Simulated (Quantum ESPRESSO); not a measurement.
# MgSe: deformation potentials from strained cells

Aim: how do the band edges of MgSe move and split under small strains?

Main program and level: Quantum ESPRESSO 7.5; DFT PBEsol, scalar-relativistic, plane waves, PseudoDojo norm-conserving pseudopotentials.

The database entry behind the starting cell differs from later determinations by our own check (0.1 to 0.3 % short, probably kX units), so it need not match the best structure at ambient conditions.

### Step 1. Set-up

It takes space group Fm-3m (No. 225, cubic). Conventional cell: a = 5.451 Å, b = 5.451 Å, c = 5.451 Å, α = 90.00°, β = 90.00°, γ = 90.00°. Mg has 6 Se at 2.73 Å nearest. Se has 6 Mg at 2.73 Å nearest. Farther neighbours and most contacts between anions are not listed.

### Step 2. Ground state

The self-consistent density of the unstrained cell, on which its band runs build.

scf.in

```
&CONTROL
  calculation = 'scf'
  prefix      = 'x'
  outdir      = './tmp'
  pseudo_dir  = './pseudo'
  tprnfor     = .true.
  tstress     = .true.
/
&SYSTEM
  ibrav       = 0
  nat         = 2
  ntyp        = 2
  ecutwfc     = 86.0
  occupations = 'fixed'
  nbnd        = 15
/
&ELECTRONS
  conv_thr         = 1.0d-12
  mixing_beta      = 0.7
  electron_maxstep = 100
/
ATOMIC_SPECIES
 Mg     24.3050  Mg.upf
 Se     78.9710  Se.upf
CELL_PARAMETERS angstrom
     0.000000000    2.725500000    2.725500000
     2.725500000    0.000000000    2.725500000
     2.725500000    2.725500000    0.000000000
ATOMIC_POSITIONS crystal
 Mg     0.000000000   0.000000000   0.000000000
 Se     0.500000000   0.500000000   0.500000000
K_POINTS automatic
 8 8 8 0 0 0
```

The run is started by

```bash
$ OMP_NUM_THREADS=1 mpirun -n 4 pw.x -nk 4 -in scf.in > scf.out
```

Output:

```text
Program PWSCF v.7.5

     This program is part of the open-source Quantum ESPRESSO suite
     for quantum simulation of materials; please cite
         "P. Giannozzi et al., J. Phys.:Condens. Matter 21 395502 (2009);
         "P. Giannozzi et al., J. Phys.:Condens. Matter 29 465901 (2017);
         "P. Giannozzi et al., J. Chem. Phys. 152 154105 (2020);
     in publications or presentations arising from this work. More details at

     Message from routine setup:
[...]
Total force =     0.000000     Total SCF correction =     0.000000

     Computing stress (Cartesian axis) and pressure

          total   stress  (Ry/bohr**3)                   (kbar)     P=       -0.05
  -0.00000036  -0.00000000  -0.00000000           -0.05       -0.00       -0.00
  -0.00000000  -0.00000036  -0.00000000           -0.00       -0.05       -0.00
  -0.00000000  -0.00000000  -0.00000036           -0.00       -0.00       -0.05

     Writing all to output data dir ./tmp/x.save/ :
     XML data file, charge density, pseudopotentials, collected wavefunctions

   JOB DONE.
[key lines of the parts left out:]
!    total energy              =    -361.01515143 Ry
convergence has been achieved in  11 iterations
```

The job ended after 5.9 s (4 MPI ranks of Intel Xeon 6975P-C (Granite Rapids), shared host; peak memory 0.08 GiB).

Numbers from this step:

```yaml
free_energy: -4911.8614 eV
energy_per_atom: -2455.9307 eV
volume_per_atom: 20.25 Å³
pressure: -0.005 GPa
gap_on_the_ground_state_mesh: 1.773 eV
```

At this level the gap is 1.77 eV on the k-mesh of the self-consistent run, which can miss the band edges.

### Step 3. Effective masses

The curvature is taken from levels at small steps around each extremum, in 13 directions and at two step lengths.

bands.in

```
&CONTROL
  verbosity = 'high'
  calculation = 'bands'
  prefix      = 'x'
  outdir      = './tmp'
  pseudo_dir  = './pseudo'
/
&SYSTEM
  nbnd = 21
  ibrav       = 0
  nat         = 2
  ntyp        = 2
  ecutwfc     = 86.0
  occupations = 'fixed'
/
&ELECTRONS
  diago_full_acc = .true.
  diago_thr_init = 1.0d-9
  conv_thr         = 1.0d-12
  mixing_beta      = 0.7
  electron_maxstep = 100
/
ATOMIC_SPECIES
 Mg     24.3050  Mg.upf
 Se     78.9710  Se.upf
CELL_PARAMETERS angstrom
     0.000000000    2.725500000    2.725500000
     2.725500000    0.000000000    2.725500000
     2.725500000    2.725500000    0.000000000
ATOMIC_POSITIONS crystal
 Mg     0.000000000   0.000000000   0.000000000
 Se     0.500000000   0.500000000   0.500000000
K_POINTS crystal
 159
   0.000000000 -0.500000000 -0.500000000 1
   0.000000000 -0.482648928 -0.482648928 1
   0.017351072 -0.500000000 -0.482648928 1
   0.017351072 -0.482648928 -0.500000000 1
   0.012269061 -0.487730939 -0.475461879 1
  -0.012269061 -0.487730939 -0.500000000 1
   0.012269061 -0.475461879 -0.487730939 1
  -0.012269061 -0.500000000 -0.487730939 1
      [... 151 more points cut here ...]
```

The run is started by

```bash
$ OMP_NUM_THREADS=1 mpirun -n 4 pw.x -nk 4 -in bands.in > bands.out
```

Output:

```text
[banner, memory and clock lines left out]
Program PWSCF v.7.5

     Atomic positions and unit cell read from directory:
     ./tmp/x.save/

     Message from routine setup:
     using ibrav=0 with symmetry is DISCOURAGED, use correct ibrav instead

     G-vector sticks info

     bravais-lattice index     =            0
     lattice parameter (alat)  =       7.2838  a.u.
     unit-cell volume          =     273.2531 (a.u.)^3
     number of atoms/cell      =            2
     number of atomic types    =            2
     number of electrons       =        26.00
[...]
20.0752  20.0752  20.7187  24.0140  24.0140

          k =-0.7071 0.0245-0.0000 (  3692 PWs)   bands (ev):

[...]
19.8815  20.1046  20.9290  23.9082  23.9844

          k =-0.7071-0.0000 0.0245 (  3692 PWs)   bands (ev):

[...]
19.8815  20.1046  20.9290  23.9082  23.9844

     [... levels at further points cut ...]
          k = 0.0106-0.0106-0.0106 (  3695 PWs)   bands (ev):

   -67.0332 -38.3375 -38.3375 -38.3294 -38.3294 -38.3294 -33.9751 -33.9751
   -33.9751  -4.9902   7.9541   7.9793   7.9793  10.5001  15.3506  15.3655
    15.3655  17.9610  17.9610  18.8186  19.1761

     XML data file, pseudopotentials, collected wavefunctions
```

Wall time 14 s (4 MPI ranks); peak memory 0.08 GiB; 54 s of CPU time.

Numbers from this step:

```
gap                             : 1.773 eV
least direct gap at the extrema : 2.495 eV
```

Principal masses from central differences at 0.008 and 0.03 1/Å; none where several bands meet, where no mass tensor could be fitted or where the gap at the point is too small for a parabola; 0.04 and 0.08 1/Å away from Γ, extrapolated to zero step, since the plane-wave count jumps with k. Band extrema:

```
      band  point  k1    k2    k3  valleys in the zone  degeneracy  E - E_VBM (eV)  direct gap there (eV)  m1 (m_e)  m2 (m_e)  m3 (m_e)  DOS mass of one valley (m_e)  conductivity mass (m_e)  non-parabolicity (1/eV)
conduction      X   0  -0.5  -0.5                    3           1           1.773                  3.571     0.234     0.234     0.485                         0.299                    0.283                        -
conduction      Γ   0     0     0                    1           1           2.495                  2.495     0.141     0.141     0.141                         0.141                    0.141                        -
   valence      Γ   0     0     0                    1           3               0                  2.495         -         -         -                             -                        -                        -
```

The refined gap is 1.773 eV, within a few meV of the value on the ground-state mesh. The valence top is threefold here, which spin–orbit coupling would split.

### Step 4. Ground state of the strained cell: uniform, +1 %

Uniform scaling of the cell gives the volume potentials and the stiffness against it.

The cell differs from the one that the last finished run ended in (a 3.854 → 3.893 Å, b 3.854 → 3.893 Å, c 3.854 → 3.893 Å).

Changes to scf.in since step 2:

```diff
@@ -17,3 +17,3 @@
 &ELECTRONS
-  conv_thr         = 1.0d-12
+  conv_thr         = 1.0d-10
   mixing_beta      = 0.7
@@ -25,5 +25,5 @@
 CELL_PARAMETERS angstrom
-     0.000000000    2.725500000    2.725500000
-     2.725500000    0.000000000    2.725500000
-     2.725500000    2.725500000    0.000000000
+     0.000000000    2.752755000    2.752755000
+     2.752755000    0.000000000    2.752755000
+     2.752755000    2.752755000    0.000000000
 ATOMIC_POSITIONS crystal
```

The run is started by

```bash
$ OMP_NUM_THREADS=1 mpirun -n 4 pw.x -nk 4 -in scf.in > scf.out
```

Output:

```text
[banner, memory and clock lines left out]
Program PWSCF v.7.5

     Message from routine setup:
     using ibrav=0 with symmetry is DISCOURAGED, use correct ibrav instead

     G-vector sticks info

     bravais-lattice index     =            0
     lattice parameter (alat)  =       7.3567  a.u.
     unit-cell volume          =     281.5330 (a.u.)^3
     number of atoms/cell      =            2
     number of atomic types    =            2
     number of electrons       =        26.00
[...]
atom    2 type  2   force =     0.00000000    0.00000000   -0.00000000

     Total force =     0.000000     Total SCF correction =     0.000000

     Computing stress (Cartesian axis) and pressure

          total   stress  (Ry/bohr**3)                   (kbar)     P=      -18.23
  -0.00012393   0.00000000   0.00000000          -18.23        0.00        0.00
   0.00000000  -0.00012393  -0.00000000            0.00      -18.23       -0.00
   0.00000000  -0.00000000  -0.00012393            0.00       -0.00      -18.23

     XML data file, charge density, pseudopotentials, collected wavefunctions
[key lines of the parts left out:]
!    total energy              =    -361.01463061 Ry
convergence has been achieved in   8 iterations
```

Wall time 5 s (4 MPI ranks); peak memory 0.32 GiB; 19 s of CPU time.

The run ends at a pressure of -1.82 GPa.

### Step 5. Strained cell: uniform, +1 %

The levels at the band extrema in this cell.

bands.in

```
&CONTROL
  verbosity = 'high'
  calculation = 'bands'
  prefix      = 'x'
  outdir      = './tmp'
  pseudo_dir  = './pseudo'
/
&SYSTEM
  nbnd = 21
  ibrav       = 0
  nat         = 2
  ntyp        = 2
  ecutwfc     = 86.0
  occupations = 'fixed'
/
&ELECTRONS
  diago_full_acc = .true.
  diago_thr_init = 1.0d-9
  conv_thr         = 1.0d-10
  mixing_beta      = 0.7
  electron_maxstep = 100
/
ATOMIC_SPECIES
 Mg     24.3050  Mg.upf
 Se     78.9710  Se.upf
CELL_PARAMETERS angstrom
     0.000000000    2.752755000    2.752755000
     2.752755000    0.000000000    2.752755000
     2.752755000    2.752755000    0.000000000
ATOMIC_POSITIONS crystal
 Mg     0.000000000   0.000000000   0.000000000
 Se     0.500000000   0.500000000   0.500000000
K_POINTS crystal
 4
   0.000000000  0.500000000  0.500000000 1
   0.500000000  0.000000000  0.500000000 1
   0.500000000  0.500000000  0.000000000 1
   0.000000000  0.000000000  0.000000000 1
```

The run is started by

```bash
$ OMP_NUM_THREADS=1 mpirun -n 4 pw.x -nk 4 -in bands.in > bands.out
```

Output:

```text
[banner, memory and clock lines left out]
Program PWSCF v.7.5

     Atomic positions and unit cell read from directory:
     ./tmp/x.save/

     Message from routine setup:
     using ibrav=0 with symmetry is DISCOURAGED, use correct ibrav instead

     G-vector sticks info

     bravais-lattice index     =            0
     lattice parameter (alat)  =       7.3567  a.u.
     unit-cell volume          =     281.5330 (a.u.)^3
     number of atoms/cell      =            2
     number of atomic types    =            2
     number of electrons       =        26.00
[...]
k = 0.0000 0.7071 0.0000 (  3812 PWs)   bands (ev):

   -67.4723 -38.6929 -38.6924 -38.6855 -38.6848 -38.6848 -34.4137 -34.4121
[...]
19.4367  19.4367  20.2224  23.4150  23.4150

          k = 0.0000 0.0000 0.7071 (  3812 PWs)   bands (ev):

[...]
19.4367  19.4367  20.2224  23.4150  23.4150

          k = 0.0000 0.0000 0.0000 (  3767 PWs)   bands (ev):

   -67.4725 -38.6927 -38.6927 -38.6854 -38.6854 -38.6854 -34.4110 -34.4110
   -34.4110  -5.2190   7.5918   7.5918   7.5918   9.8939  14.9785  14.9785
    14.9785  17.5568  17.5568  18.3662  18.5928

     XML data file, pseudopotentials, collected wavefunctions
```

Run time: 1.5 s. Hardware: 4 MPI ranks; peak memory 0.32 GiB; 4.9 s of CPU time.

From the highest filled level of the list; bands 1 to 13 are filled. Levels at the listed points:

```
 k1   k2   k3  band 11 (eV)  band 12 (eV)  band 13 (eV)  band 14 (eV)  band 15 (eV)  band 16 (eV)
  0  0.5  0.5        -4.141        -1.726        -1.726         1.726         3.953         11.34
0.5    0  0.5        -4.141        -1.726        -1.726         1.726         3.953         11.34
0.5  0.5    0        -4.141        -1.726        -1.726         1.726         3.953         11.34
  0    0    0             0             0             0         2.302         7.387         7.387
```

### Step 6. Ground state of the strained cell: uniform, -1 %

The opposite sign, so that central differences cancel the even orders.

The cell differs from the one that the last finished run ended in (a 3.893 → 3.816 Å, b 3.893 → 3.816 Å, c 3.893 → 3.816 Å).

Changes to scf.in since step 4:

```diff
@@ -25,5 +25,5 @@
 CELL_PARAMETERS angstrom
-     0.000000000    2.752755000    2.752755000
-     2.752755000    0.000000000    2.752755000
-     2.752755000    2.752755000    0.000000000
+     0.000000000    2.698245000    2.698245000
+     2.698245000    0.000000000    2.698245000
+     2.698245000    2.698245000    0.000000000
 ATOMIC_POSITIONS crystal
```

The run is started by

```bash
$ OMP_NUM_THREADS=1 mpirun -n 4 pw.x -nk 4 -in scf.in > scf.out
```

Output:

```text
[banner, memory and clock lines left out]
Program PWSCF v.7.5

     Message from routine setup:
     using ibrav=0 with symmetry is DISCOURAGED, use correct ibrav instead

     G-vector sticks info

     bravais-lattice index     =            0
     lattice parameter (alat)  =       7.2110  a.u.
     unit-cell volume          =     265.1372 (a.u.)^3
     number of atoms/cell      =            2
     number of atomic types    =            2
     number of electrons       =        26.00
[...]
atom    2 type  2   force =    -0.00000000   -0.00000000    0.00000000

     Total force =     0.000000     Total SCF correction =     0.000000

     Computing stress (Cartesian axis) and pressure

          total   stress  (Ry/bohr**3)                   (kbar)     P=       20.75
   0.00014108  -0.00000000  -0.00000000           20.75       -0.00       -0.00
  -0.00000000   0.00014108   0.00000000           -0.00       20.75        0.00
  -0.00000000   0.00000000   0.00014108           -0.00        0.00       20.75

     XML data file, charge density, pseudopotentials, collected wavefunctions
[key lines of the parts left out:]
!    total energy              =    -361.01458884 Ry
convergence has been achieved in   8 iterations
```

It took 5 s on 4 MPI ranks; peak memory 0.32 GiB.

The run ends at a pressure of 2.08 GPa.

### Step 7. Strained cell: uniform, -1 %

Changes to bands.in since step 5:

```diff
@@ -26,5 +26,5 @@
 CELL_PARAMETERS angstrom
-     0.000000000    2.752755000    2.752755000
-     2.752755000    0.000000000    2.752755000
-     2.752755000    2.752755000    0.000000000
+     0.000000000    2.698245000    2.698245000
+     2.698245000    0.000000000    2.698245000
+     2.698245000    2.698245000    0.000000000
 ATOMIC_POSITIONS crystal
```

The run is started by

```bash
$ OMP_NUM_THREADS=1 mpirun -n 4 pw.x -nk 4 -in bands.in > bands.out
```

Output:

```text
[banner, memory and clock lines left out]
Program PWSCF v.7.5

     Atomic positions and unit cell read from directory:
     ./tmp/x.save/

     Message from routine setup:
     using ibrav=0 with symmetry is DISCOURAGED, use correct ibrav instead

     G-vector sticks info

     bravais-lattice index     =            0
     lattice parameter (alat)  =       7.2110  a.u.
     unit-cell volume          =     265.1372 (a.u.)^3
     number of atoms/cell      =            2
     number of atomic types    =            2
     number of electrons       =        26.00
[...]
k = 0.0000 0.7071 0.0000 (  3572 PWs)   bands (ev):

   -66.5809 -37.9690 -37.9684 -37.9600 -37.9589 -37.9589 -33.5305 -33.5283
[...]
20.7878  20.7878  21.2646  24.5659  24.5659

          k = 0.0000 0.0000 0.7071 (  3572 PWs)   bands (ev):

[...]
20.7878  20.7878  21.2646  24.5659  24.5659

          k = 0.0000 0.0000 0.0000 (  3527 PWs)   bands (ev):

   -66.5811 -37.9687 -37.9687 -37.9597 -37.9597 -37.9597 -33.5267 -33.5267
   -33.5267  -4.7583   8.3868   8.3868   8.3868  11.0860  15.7562  15.7562
    15.7562  18.4669  18.4669  19.2389  19.7892

     XML data file, pseudopotentials, collected wavefunctions
```

It took 1.5 s on 4 MPI ranks; peak memory 0.32 GiB.

From the highest filled level of the list; bands 1 to 13 are filled. Levels at the listed points:

```
 k1   k2   k3  band 11 (eV)  band 12 (eV)  band 13 (eV)  band 14 (eV)  band 15 (eV)  band 16 (eV)
  0  0.5  0.5        -4.466        -1.873        -1.873          1.82         3.783         11.92
0.5    0  0.5        -4.466        -1.873        -1.873          1.82         3.783         11.92
0.5  0.5    0        -4.466        -1.873        -1.873          1.82         3.783         11.92
  0    0    0             0             0             0         2.699         7.369         7.369
```

### Step 8. Ground state of the strained cell: along z, +1 %

A stretch along z lowers the symmetry: it can split degenerate edges and shift valleys on the z axis against those on x and y.

The cell differs from the one that the last finished run ended in (a 3.816 → 3.874 Å, b 3.816 → 3.874 Å, c 3.816 → 3.854 Å, γ 60.0 → 59.7°).

Changes to scf.in since step 6:

```diff
@@ -25,5 +25,5 @@
 CELL_PARAMETERS angstrom
-     0.000000000    2.698245000    2.698245000
-     2.698245000    0.000000000    2.698245000
-     2.698245000    2.698245000    0.000000000
+     0.000000000    2.725500000    2.752755000
+     2.725500000    0.000000000    2.752755000
+     2.725500000    2.725500000    0.000000000
 ATOMIC_POSITIONS crystal
```

The run is started by

```bash
$ OMP_NUM_THREADS=1 mpirun -n 4 pw.x -nk 4 -in scf.in > scf.out
```

Output:

```text
[banner, memory and clock lines left out]
Program PWSCF v.7.5

     Message from routine setup:
     using ibrav=0 with symmetry is DISCOURAGED, use correct ibrav instead

     G-vector sticks info

     bravais-lattice index     =            0
     lattice parameter (alat)  =       7.3203  a.u.
     unit-cell volume          =     275.9857 (a.u.)^3
     number of atoms/cell      =            2
     number of atomic types    =            2
     number of electrons       =        26.00
[...]
atom    2 type  2   force =     0.00000000   -0.00000000    0.00000000

     Total force =     0.000000     Total SCF correction =     0.000000

     Computing stress (Cartesian axis) and pressure

          total   stress  (Ry/bohr**3)                   (kbar)     P=       -6.22
  -0.00002274   0.00000000  -0.00000000           -3.34        0.00       -0.00
   0.00000000  -0.00002274  -0.00000000            0.00       -3.34       -0.00
  -0.00000000  -0.00000000  -0.00008142           -0.00       -0.00      -11.98

     XML data file, charge density, pseudopotentials, collected wavefunctions
[key lines of the parts left out:]
!    total energy              =    -361.01503975 Ry
convergence has been achieved in   8 iterations
```

Run time: 7.9 s. Hardware: 4 MPI ranks; peak memory 0.32 GiB; 31 s of CPU time.

The run ends at a pressure of -0.62 GPa.

### Step 9. Strained cell: along z, +1 %

Changes to bands.in since step 7:

```diff
@@ -26,5 +26,5 @@
 CELL_PARAMETERS angstrom
-     0.000000000    2.698245000    2.698245000
-     2.698245000    0.000000000    2.698245000
-     2.698245000    2.698245000    0.000000000
+     0.000000000    2.725500000    2.752755000
+     2.725500000    0.000000000    2.752755000
+     2.725500000    2.725500000    0.000000000
 ATOMIC_POSITIONS crystal
```

The run is started by

```bash
$ OMP_NUM_THREADS=1 mpirun -n 4 pw.x -nk 4 -in bands.in > bands.out
```

Output:

```text
[banner, memory and clock lines left out]
Program PWSCF v.7.5

     Atomic positions and unit cell read from directory:
     ./tmp/x.save/

     Message from routine setup:
     using ibrav=0 with symmetry is DISCOURAGED, use correct ibrav instead

     G-vector sticks info

     bravais-lattice index     =            0
     lattice parameter (alat)  =       7.3203  a.u.
     unit-cell volume          =     275.9857 (a.u.)^3
     number of atoms/cell      =            2
     number of atomic types    =            2
     number of electrons       =        26.00
[...]
k = 0.0000 0.7107 0.0000 (  3728 PWs)   bands (ev):

   -67.1802 -38.4583 -38.4556 -38.4494 -38.4489 -38.4480 -34.1242 -34.1234
[...]
19.7148  20.0021  20.5625  23.5881  23.8999

          k = 0.0000 0.0000 0.7036 (  3708 PWs)   bands (ev):

[...]
19.9162  19.9162  20.5548  23.8802  23.8802

          k = 0.0000 0.0000 0.0000 (  3719 PWs)   bands (ev):

   -67.1804 -38.4582 -38.4558 -38.4501 -38.4487 -38.4487 -34.1229 -34.1203
   -34.1203  -5.0687   7.8331   7.8331   7.8823  10.2798  15.1703  15.2640
    15.2640  17.7749  17.9309  18.6522  18.7987

     XML data file, pseudopotentials, collected wavefunctions
```

Wall time 1.3 s (4 MPI ranks); peak memory 0.32 GiB; 4.3 s of CPU time.

From the highest filled level of the list; bands 1 to 13 are filled. Levels at the listed points:

```
 k1   k2   k3  band 11 (eV)  band 12 (eV)  band 13 (eV)  band 14 (eV)  band 15 (eV)  band 16 (eV)
  0  0.5  0.5        -4.277        -1.866        -1.776          1.71         3.855         11.53
0.5    0  0.5        -4.277        -1.866        -1.776          1.71         3.855         11.53
0.5  0.5    0        -4.284        -1.777        -1.777         1.756          3.89         11.43
  0    0    0       -0.0492       -0.0492             0         2.397         7.288         7.382
```

[end of part 1 of 2]

[Launcher and loader lines and one remark on files are left out of these logs.]

[Logs are printed without paths, hosts, clocks, repeated set-up lines and the standing remarks that a program may print on its own settings, such as how far it seeks lower states.]

[Hosts, paths, dates, database ids (printed as entryN), source tags and the programs' standing remarks are cut or masked in the printed files.]
